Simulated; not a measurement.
Entries from a set of simulations; values are calculated unless marked as measured.

## Ba2ZrS4 (I4/mmm): phonons and vibrational spectra

It takes space group I4/mmm (No. 139, tetragonal). The conventional cell has a = 4.884 Å, b = 4.884 Å, c = 15.434 Å, α = 90.00°, β = 90.00°, γ = 90.00°. Nearest to Ba lie 9 S at 3.00 to 3.47 Å. Nearest to Zr lie 6 S at 2.44 to 2.54 Å. Nearest to S lie 2 Zr at 2.44 Å and 4 Ba at 3.27 Å. Nearest to S lie 1 Zr at 2.54 Å and 5 Ba at 3.00 to 3.47 Å. Farther neighbours and most contacts between anions are not listed.

| Property | Result |
| --- | --- |
| method | DFT LDA, scalar-relativistic, plane waves, PAW; PAW set soft_1 |
| program | unnamed code |
| settings of one run | cutoff 420 eV, 10×10×10 k-mesh, fixed occupations, PAW set soft 1 |
| cost | 3 runs, 9.1 min in all on 4 threads of Arm Neoverse V1, shared host (the runs of this entry) |
| notes | Spin-orbit coupling is left out, which can matter for the heavy elements here. The PAW files were made for PBE and serve the other functionals too. These are harmonic frequencies at zero temperature: anharmonic shifts, linewidths and thermal expansion are left out. |
| space group after relaxation (within 0.01 Å) | I4/mmm |
| volume per atom | 26.3 Å³ |
| gap on the k-mesh | 0.389 eV |
| highest optical mode at the zone centre (no LO-TO term) | 389 cm⁻¹ |
| lowest optical zone-centre mode | 23.5 cm⁻¹ |
| imaginary modes at Γ (the only wavevector solved) | none |

The structure is stable against zone-centre distortions, since no mode there is imaginary; other wavevectors were not solved, so zone-boundary instabilities are untested. Without the field, the optical modes at Γ span 23 to 389 cm⁻¹.

[Hosts, paths, dates, database ids (printed as entryN), source tags and the programs' standing remarks are cut or masked in the printed files.]
